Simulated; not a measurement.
## Na4IrO4: parallel and opposed starts

Does Na4IrO4 prefer parallel or opposed moments?

Method: PBEsol with U = 2 eV on Ir d; plane-wave spin-polarised DFT, collinear, default PAW files, self-consistent single point.

This is a report of a sequence of runs, with most program output left out.

**1. The structure**

It takes space group I4/m (No. 87, tetragonal). Conventional cell: a = 7.184 Å, b = 7.184 Å, c = 4.725 Å, α = 90.00°, β = 90.00°, γ = 90.00°. Nearest to Na lie 5 O at 2.30 to 2.52 Å. Ir has 4 O at 1.95 Å nearest. Nearest to O lie 1 Ir at 1.95 Å and 5 Na at 2.30 to 2.52 Å. Farther neighbours and most contacts between anions are not listed.

**2. Start 1: ferro +**

The density is converged from the given moments; the state reached depends on that start.

All moments start parallel, the simplest order.

input.yaml

```yaml
crystal:
  lattice:
    - [-3.592, 3.592, 2.36245]
    - [3.592, -3.592, 2.36245]
    - [3.592, 3.592, -2.36245]
  atoms:
    - { symbol: Na, position: [0.59029371, 0.19617345, 0.78646716] }
    - { symbol: Na, position: [0.40970629, 0.80382655, 0.21353284] }
    - { symbol: Na, position: [0.19617345, 0.40970629, 0.60587974] }
    - { symbol: Na, position: [0.80382655, 0.59029371, 0.39412026] }
    - { symbol: Ir, position: [0.0, 0.0, 0.0], spin: 1.0 }
    - { symbol: O, position: [0.25769172, 0.08580099, 0.34349272] }
    - { symbol: O, position: [0.74230828, 0.914199, 0.65650728] }
    - { symbol: O, position: [0.085801, 0.74230828, 0.82810927] }
    - { symbol: O, position: [0.914199, 0.25769172, 0.17189073] }
magnetization:
  spin_polarized: true
kpoints:
  mp_grid: { grid: [8, 8, 8] }
hamiltonian:
  xc: pbesol
  hubbard: { sites: [{ species: Ir, l: d, u_eff: 2.0 }] }
scf:
  occupations: { method: fermi_dirac, width: 0.05 }
checkpoint:
  write: ground.run
  compress: false
  write_wavefunctions: false
  write_every: 100000
```

Launch:

```
> dft run input.yaml --threads 8 --pin off --max-ram 16384MiB --backend cpu --events-out ev --progress --plain --runs-dir out
```

Run time: 3.2 min. Hardware: 8 threads of Arm Neoverse N1, shared host; peak memory 4.3 GiB.

Site moment by atom:

| atom | site moment (μB) |
| --- | --- |
| Na1 | 0.00 |
| Na2 | 0.00 |
| Na3 | 0.00 |
| Na4 | 0.00 |
| Ir5 | 1.16 |
| O6 | 0.28 |
| O7 | 0.28 |
| O8 | 0.28 |
| O9 | 0.28 |

The run ends ferromagnetic, with moments up to 1.16 μB.

**3. Run 2 (antiferro q=(0,1/2,0) +−)**

Wavevectors q are in fractions of the reciprocal vectors of the first cell as typed.

Opposed moments come next; the k mesh has the same density, so that energies compare.

The shells start from the occupation matrices of the lowest run so far, in the hope that the orders share one orbital state.

This order needs a doubled cell of 18 atoms.

input.yaml

```yaml
crystal:
  lattice:
    - [-3.592, 3.592, 2.36245]
    - [7.184, -7.184, 4.7249]
    - [3.592, 3.592, -2.36245]
  atoms:
    - { symbol: Na, position: [0.59029371, 0.098086725, 0.78646716] }
    - { symbol: Na, position: [0.59029371, 0.598086725, 0.78646716] }
    - { symbol: Na, position: [0.40970629, 0.401913275, 0.21353284] }
    - { symbol: Na, position: [0.40970629, 0.901913275, 0.21353284] }
    - { symbol: Na, position: [0.19617345, 0.204853145, 0.60587974] }
    - { symbol: Na, position: [0.19617345, 0.704853145, 0.60587974] }
    - { symbol: Na, position: [0.80382655, 0.295146855, 0.39412026] }
    - { symbol: Na, position: [0.80382655, 0.795146855, 0.39412026] }
    - { symbol: Ir, position: [0.0, 0.0, 0.0], spin: 1.0 }
    - { symbol: Ir, position: [0.0, 0.5, 0.0], spin: -1.0 }
    - { symbol: O, position: [0.25769172, 0.042900495, 0.34349272] }
    - { symbol: O, position: [0.25769172, 0.542900495, 0.34349272] }
    - { symbol: O, position: [0.74230828, 0.4570995, 0.65650728] }
    - { symbol: O, position: [0.74230828, 0.9570995, 0.65650728] }
    - { symbol: O, position: [0.085801, 0.37115414, 0.82810927] }
    - { symbol: O, position: [0.085801, 0.87115414, 0.82810927] }
    - { symbol: O, position: [0.914199, 0.12884586, 0.17189073] }
    - { symbol: O, position: [0.914199, 0.62884586, 0.17189073] }
magnetization:
  spin_polarized: true
kpoints:
  mp_grid: { grid: [8, 4, 8] }
hamiltonian:
  xc: pbesol
  hubbard:
    occupation_matrices:
      a4_more:
        matrix:
          - [0.865, 0.0, 0.0, 0.0, 0.0]
          - [0.0, 0.9973, 0.0, 0.0, 0.0]
          - [0.0, 0.0, 0.9973, 0.0, 0.0]
          - [0.0, 0.0, 0.0, 0.6797, 0.2336]
          - [0.0, 0.0, 0.0, 0.2336, 0.8184]
      a4_less:
        matrix:
          - [0.8412, 0.0, 0.0, 0.0, 0.0]
          - [0.0, 0.483, 0.0, 0.0, 0.0]
          - [0.0, 0.0, 0.483, 0.0, 0.0]
          - [0.0, 0.0, 0.0, 0.4705, -0.0125]
          - [0.0, 0.0, 0.0, -0.0125, 0.4588]
    sites:
      - { site: 8, l: d, u_eff: 2.0, starting_ns: [{ spin: up, occupation_matrix: a4_more }, { spin: down, occupation_matrix: a4_less }] }
      - { site: 9, l: d, u_eff: 2.0, starting_ns: [{ spin: up, occupation_matrix: a4_less }, { spin: down, occupation_matrix: a4_more }] }
scf:
  occupations: { method: fermi_dirac, width: 0.05 }
  lower_state_search: "off"
checkpoint:
  write: ground.run
  compress: false
  write_wavefunctions: false
  write_every: 100000
```

The job ended after 2 min (8 threads; peak memory 4.8 GiB; 16 min of CPU time).

Site moment by atom:

| atom | site moment (μB) |
| --- | --- |
| Na1 | 0.00 |
| Na2 | 0.00 |
| Na3 | 0.00 |
| Na4 | 0.00 |
| Na5 | 0.00 |
| Na6 | 0.00 |
| Na7 | 0.00 |
| Na8 | 0.00 |
| Ir9 | 1.15 |
| Ir10 | -1.15 |
| O11 | 0.27 |
| O12 | -0.27 |
| O13 | -0.27 |
| O14 | 0.27 |
| O15 | -0.27 |
| O16 | 0.27 |
| O17 | 0.27 |
| O18 | -0.27 |

The run ends antiferromagnetic, with moments up to 1.15 μB, 1.14 meV an atom below the first run in free energy.

**4. Order 3, typed as antiferro q=(1/2,1/2,1/2) +−**

A self-consistent run from these starting moments shows which magnetic state they lead to.

To compare like with like, the orbital state of the lowest run so far is carried over.

This order needs a doubled cell of 18 atoms.

This run holds the same structure in another cell (a 5.602 → 11.205 Å, b 11.205 → 4.725 Å, c 5.602 → 7.184 Å, α 100.2 → 90.0°, β 100.2 → 50.1°, γ 130.1 → 65.1°).

input.yaml

```yaml
crystal:
  lattice:
    - [-7.184, 7.184, 4.7249]
    - [0.0, 0.0, 4.7249]
    - [0.0, 7.184, 0.0]
  atoms:
    - { symbol: Na, position: [0.80382655, 0.19617345, 0.78646716] }
    - { symbol: Na, position: [0.30382655, 0.19617345, 0.78646716] }
    - { symbol: Na, position: [0.69617345, 0.80382655, 0.21353284] }
    - { symbol: Na, position: [0.19617345, 0.80382655, 0.21353284] }
    - { symbol: Na, position: [0.59029371, 0.40970629, 0.60587974] }
    - { symbol: Na, position: [0.09029371, 0.40970629, 0.60587974] }
    - { symbol: Na, position: [0.90970629, 0.59029371, 0.39412026] }
    - { symbol: Na, position: [0.40970629, 0.59029371, 0.39412026] }
    - { symbol: Ir, position: [0.0, 0.0, 0.0], spin: 1.0 }
    - { symbol: Ir, position: [0.5, 0.0, 0.0], spin: -1.0 }
    - { symbol: O, position: [0.914199005, 0.08580099, 0.34349272] }
    - { symbol: O, position: [0.414199005, 0.08580099, 0.34349272] }
    - { symbol: O, position: [0.585801, 0.914199, 0.65650728] }
    - { symbol: O, position: [0.085801, 0.914199, 0.65650728] }
    - { symbol: O, position: [0.257691725, 0.74230828, 0.82810927] }
    - { symbol: O, position: [0.757691725, 0.74230828, 0.82810927] }
    - { symbol: O, position: [0.242308275, 0.25769172, 0.17189073] }
    - { symbol: O, position: [0.742308275, 0.25769172, 0.17189073] }
magnetization:
  spin_polarized: true
kpoints:
  mp_grid: { grid: [4, 8, 8] }
hamiltonian:
  xc: pbesol
  hubbard:
    occupation_matrices:
      a4_more:
        matrix:
          - [0.8651, -0.0003, -0.0001, 0.0, 0.0]
          - [-0.0003, 0.9968, 0.0, 0.0004, 0.0001]
          - [-0.0001, 0.0, 0.9969, 0.0001, 0.0004]
          - [0.0, 0.0004, 0.0001, 0.678, 0.2327]
          - [0.0, 0.0001, 0.0004, 0.2327, 0.8172]
      a4_less:
        matrix:
          - [0.8406, -0.0022, -0.001, 0.0, 0.0]
          - [-0.0022, 0.4861, 0.0002, 0.0002, -0.0004]
          - [-0.001, 0.0002, 0.4861, -0.0012, -0.0005]
          - [0.0, 0.0002, -0.0012, 0.4703, -0.0122]
          - [0.0, -0.0004, -0.0005, -0.0122, 0.4592]
    sites:
      - { site: 8, l: d, u_eff: 2.0, starting_ns: [{ spin: up, occupation_matrix: a4_more }, { spin: down, occupation_matrix: a4_less }] }
      - { site: 9, l: d, u_eff: 2.0, starting_ns: [{ spin: up, occupation_matrix: a4_less }, { spin: down, occupation_matrix: a4_more }] }
scf:
  occupations: { method: fermi_dirac, width: 0.05 }
  lower_state_search: "off"
checkpoint:
  write: ground.run
  compress: false
  write_wavefunctions: false
  write_every: 100000
```

Elapsed: 2 min, on 8 threads; peak memory 4.8 GiB; 16 min of CPU time.

Site moment by atom:

| atom | site moment (μB) |
| --- | --- |
| Na1 | 0.00 |
| Na2 | 0.00 |
| Na3 | 0.00 |
| Na4 | 0.00 |
| Na5 | 0.00 |
| Na6 | 0.00 |
| Na7 | 0.00 |
| Na8 | 0.00 |
| Ir9 | 1.14 |
| Ir10 | -1.14 |
| O11 | 0.26 |
| O12 | -0.26 |
| O13 | -0.26 |
| O14 | 0.26 |
| O15 | 0.26 |
| O16 | -0.26 |
| O17 | -0.26 |
| O18 | 0.26 |

The run ends antiferromagnetic, with moments up to 1.14 μB, 1.81 meV an atom below the first run in free energy.

**5. Order 4, typed as antiferro q=(0,0,1/2) +−**

To compare like with like, the orbital state of the lowest run so far is carried over.

This order needs a doubled cell of 18 atoms.

This run holds the same structure in another cell (a 11.205 → 5.602 Å, b 4.725 → 5.602 Å, c 7.184 → 11.205 Å, α 90.0 → 100.2°, β 50.1 → 100.2°, γ 65.1 → 130.1°).

input.yaml

```yaml
crystal:
  lattice:
    - [-3.592, 3.592, 2.36245]
    - [3.592, -3.592, 2.36245]
    - [7.184, 7.184, -4.7249]
  atoms:
    - { symbol: Na, position: [0.59029371, 0.19617345, 0.39323358] }
    - { symbol: Na, position: [0.59029371, 0.19617345, 0.89323358] }
    - { symbol: Na, position: [0.40970629, 0.80382655, 0.10676642] }
    - { symbol: Na, position: [0.40970629, 0.80382655, 0.60676642] }
    - { symbol: Na, position: [0.19617345, 0.40970629, 0.30293987] }
    - { symbol: Na, position: [0.19617345, 0.40970629, 0.80293987] }
    - { symbol: Na, position: [0.80382655, 0.59029371, 0.19706013] }
    - { symbol: Na, position: [0.80382655, 0.59029371, 0.69706013] }
    - { symbol: Ir, position: [0.0, 0.0, 0.0], spin: 1.0 }
    - { symbol: Ir, position: [0.0, 0.0, 0.5], spin: -1.0 }
    - { symbol: O, position: [0.25769172, 0.08580099, 0.17174636] }
    - { symbol: O, position: [0.25769172, 0.08580099, 0.67174636] }
    - { symbol: O, position: [0.74230828, 0.914199, 0.32825364] }
    - { symbol: O, position: [0.74230828, 0.914199, 0.82825364] }
    - { symbol: O, position: [0.085801, 0.74230828, 0.414054635] }
    - { symbol: O, position: [0.085801, 0.74230828, 0.914054635] }
    - { symbol: O, position: [0.914199, 0.25769172, 0.085945365] }
    - { symbol: O, position: [0.914199, 0.25769172, 0.585945365] }
magnetization:
  spin_polarized: true
kpoints:
  mp_grid: { grid: [8, 8, 4] }
hamiltonian:
  xc: pbesol
  hubbard:
    occupation_matrices:
      a4_more:
        matrix:
          - [0.8634, 0.0, 0.0, 0.0, 0.0]
          - [0.0, 0.9966, 0.0, 0.0, 0.0]
          - [0.0, 0.0, 0.9966, 0.0, 0.0]
          - [0.0, 0.0, 0.0, 0.6764, 0.2317]
          - [0.0, 0.0, 0.0, 0.2317, 0.8158]
      a4_less:
        matrix:
          - [0.8422, 0.0, 0.0, 0.0, 0.0]
          - [0.0, 0.489, 0.0, 0.0, 0.0]
          - [0.0, 0.0, 0.489, 0.0, 0.0]
          - [0.0, 0.0, 0.0, 0.4699, -0.0121]
          - [0.0, 0.0, 0.0, -0.0121, 0.4592]
    sites:
      - { site: 8, l: d, u_eff: 2.0, starting_ns: [{ spin: up, occupation_matrix: a4_more }, { spin: down, occupation_matrix: a4_less }] }
      - { site: 9, l: d, u_eff: 2.0, starting_ns: [{ spin: up, occupation_matrix: a4_less }, { spin: down, occupation_matrix: a4_more }] }
scf:
  occupations: { method: fermi_dirac, width: 0.05 }
  lower_state_search: "off"
checkpoint:
  write: ground.run
  compress: false
  write_wavefunctions: false
  write_every: 100000
```

Elapsed: 70 s, on 8 threads; peak memory 3.5 GiB.

The run ends antiferromagnetic, with moments up to 1.15 μB, 0.926 meV an atom below the first run in free energy.

**6. Run 5 (antiferro q=(0,1/2,0) +−)**

An open shell under U can end in several orbital states, so this order is run again from the occupation matrices of the lowest run so far.

input.yaml, the sections that differ from step 5:

```yaml
crystal:
  lattice:
    - [-3.592, 3.592, 2.36245]
    - [7.184, -7.184, 4.7249]
    - [3.592, 3.592, -2.36245]
  atoms:
    - { symbol: Na, position: [0.59029371, 0.098086725, 0.78646716] }
    - { symbol: Na, position: [0.59029371, 0.598086725, 0.78646716] }
    - { symbol: Na, position: [0.40970629, 0.401913275, 0.21353284] }
    - { symbol: Na, position: [0.40970629, 0.901913275, 0.21353284] }
    - { symbol: Na, position: [0.19617345, 0.204853145, 0.60587974] }
    - { symbol: Na, position: [0.19617345, 0.704853145, 0.60587974] }
    - { symbol: Na, position: [0.80382655, 0.295146855, 0.39412026] }
    - { symbol: Na, position: [0.80382655, 0.795146855, 0.39412026] }
    - { symbol: Ir, position: [0.0, 0.0, 0.0], spin: 1.0 }
    - { symbol: Ir, position: [0.0, 0.5, 0.0], spin: -1.0 }
    - { symbol: O, position: [0.25769172, 0.042900495, 0.34349272] }
    - { symbol: O, position: [0.25769172, 0.542900495, 0.34349272] }
    - { symbol: O, position: [0.74230828, 0.4570995, 0.65650728] }
    - { symbol: O, position: [0.74230828, 0.9570995, 0.65650728] }
    - { symbol: O, position: [0.085801, 0.37115414, 0.82810927] }
    - { symbol: O, position: [0.085801, 0.87115414, 0.82810927] }
    - { symbol: O, position: [0.914199, 0.12884586, 0.17189073] }
    - { symbol: O, position: [0.914199, 0.62884586, 0.17189073] }
kpoints:
  mp_grid: { grid: [8, 4, 8] }
# magnetization, hamiltonian, scf, checkpoint: as in step 5
```

The job ended after 2 min (8 threads; peak memory 4.8 GiB; 16 min of CPU time).

The run ends antiferromagnetic, with moments up to 1.15 μB, 1.14 meV an atom below the first run in free energy.

It ends on the same state as the earlier run of this order.

**7. Start 6: ferro +**

An open shell under U can end in several orbital states, so this order is run again from the occupation matrices of the lowest run so far.

input.yaml

```yaml
crystal:
  lattice:
    - [-3.592, 3.592, 2.36245]
    - [3.592, -3.592, 2.36245]
    - [3.592, 3.592, -2.36245]
  atoms:
    - { symbol: Na, position: [0.59029371, 0.19617345, 0.78646716] }
    - { symbol: Na, position: [0.40970629, 0.80382655, 0.21353284] }
    - { symbol: Na, position: [0.19617345, 0.40970629, 0.60587974] }
    - { symbol: Na, position: [0.80382655, 0.59029371, 0.39412026] }
    - { symbol: Ir, position: [0.0, 0.0, 0.0], spin: 1.0 }
    - { symbol: O, position: [0.25769172, 0.08580099, 0.34349272] }
    - { symbol: O, position: [0.74230828, 0.914199, 0.65650728] }
    - { symbol: O, position: [0.085801, 0.74230828, 0.82810927] }
    - { symbol: O, position: [0.914199, 0.25769172, 0.17189073] }
magnetization:
  spin_polarized: true
kpoints:
  mp_grid: { grid: [8, 8, 8] }
hamiltonian:
  xc: pbesol
  hubbard:
    occupation_matrices:
      a4_more:
        matrix:
          - [0.8634, 0.0, 0.0, 0.0, 0.0]
          - [0.0, 0.9966, 0.0, 0.0, 0.0]
          - [0.0, 0.0, 0.9966, 0.0, 0.0]
          - [0.0, 0.0, 0.0, 0.6764, 0.2317]
          - [0.0, 0.0, 0.0, 0.2317, 0.8158]
      a4_less:
        matrix:
          - [0.8422, 0.0, 0.0, 0.0, 0.0]
          - [0.0, 0.489, 0.0, 0.0, 0.0]
          - [0.0, 0.0, 0.489, 0.0, 0.0]
          - [0.0, 0.0, 0.0, 0.4699, -0.0121]
          - [0.0, 0.0, 0.0, -0.0121, 0.4592]
    sites:
      - { site: 4, l: d, u_eff: 2.0, starting_ns: [{ spin: up, occupation_matrix: a4_more }, { spin: down, occupation_matrix: a4_less }] }
scf:
  occupations: { method: fermi_dirac, width: 0.05 }
  lower_state_search: "off"
checkpoint:
  write: ground.run
  compress: false
  write_wavefunctions: false
  write_every: 100000
```

Run time: 16 s. Hardware: 8 threads; peak memory 1.1 GiB.

The run ends ferromagnetic, with moments up to 1.16 μB.

It ends on the same state as the earlier run of this order.

**8. Energies of the orders**

Lowest of the starts tried; no proof of the ground state. Ranking, by row:

| typed order | final state | order kept | energy over the lowest (meV an atom) | energy (meV a magnetic atom) | largest moment (μB) | net moment (μB a cell) | atoms |
| --- | --- | --- | --- | --- | --- | --- | --- |
| antiferro q=(1/2,1/2,1/2) +- | antiferromagnetic | yes | 0 | 0 | 1.144 | 0 | 18 |
| antiferro q=(0,1/2,0) +- | antiferromagnetic | yes | 0.669 | 6.025 | 1.154 | 0 | 18 |
| antiferro q=(0,0,1/2) +- | antiferromagnetic | yes | 0.888 | 7.989 | 1.152 | 0 | 18 |
| ferro + | ferromagnetic | yes | 1.814 | 16.33 | 1.161 | 3 | 9 |

**9. What came out**

```json
{"lowest state found": "antiferromagnetic (typed antiferro q=(1/2,1/2,1/2) +−)", "largest site moment in that state": "1.14 μB", "net moment a cell in that state": "0 μB", "next state": "antiferromagnetic, 6.02 meV a magnetic atom higher"}
```

What this shows: Of the runs that finished, the antiferromagnetic state from the start «antiferro q=(1/2,1/2,1/2) +−» lies lowest, with moments up to 1.14 μB, 6.0 meV a magnetic atom below the next, another antiferromagnetic state. The moments on Ir change by no more than 2 % between the orders, so they keep their size.

What this leaves open: Only 4 distinct end states were reached, which is no proof of the ground state: further patterns and wavevectors are not in the ranking. The cell is a database entry; whether it is the phase that this substance takes at low temperature was not checked, so the results belong to this structure alone. The self-consistent state leaves out spin–orbit coupling, though moments sit on 4d or 5d atoms. The program's own search for lower states was off in the run that this rests on.

[Logs and program files are shortened in this print: banners, set-up blocks, solver, clock and traceback lines can be left out without a mark of their own.]

[Logs are printed without paths, hosts, clocks, repeated set-up lines and the standing remarks that a program may print on its own settings, such as how far it seeks lower states.]

[Hosts, paths, dates, database ids (printed as entryN), source tags and the programs' standing remarks are cut or masked in the printed files.]

[Where a cell is said to come from a database of computed structures, the database is the Materials Project.]
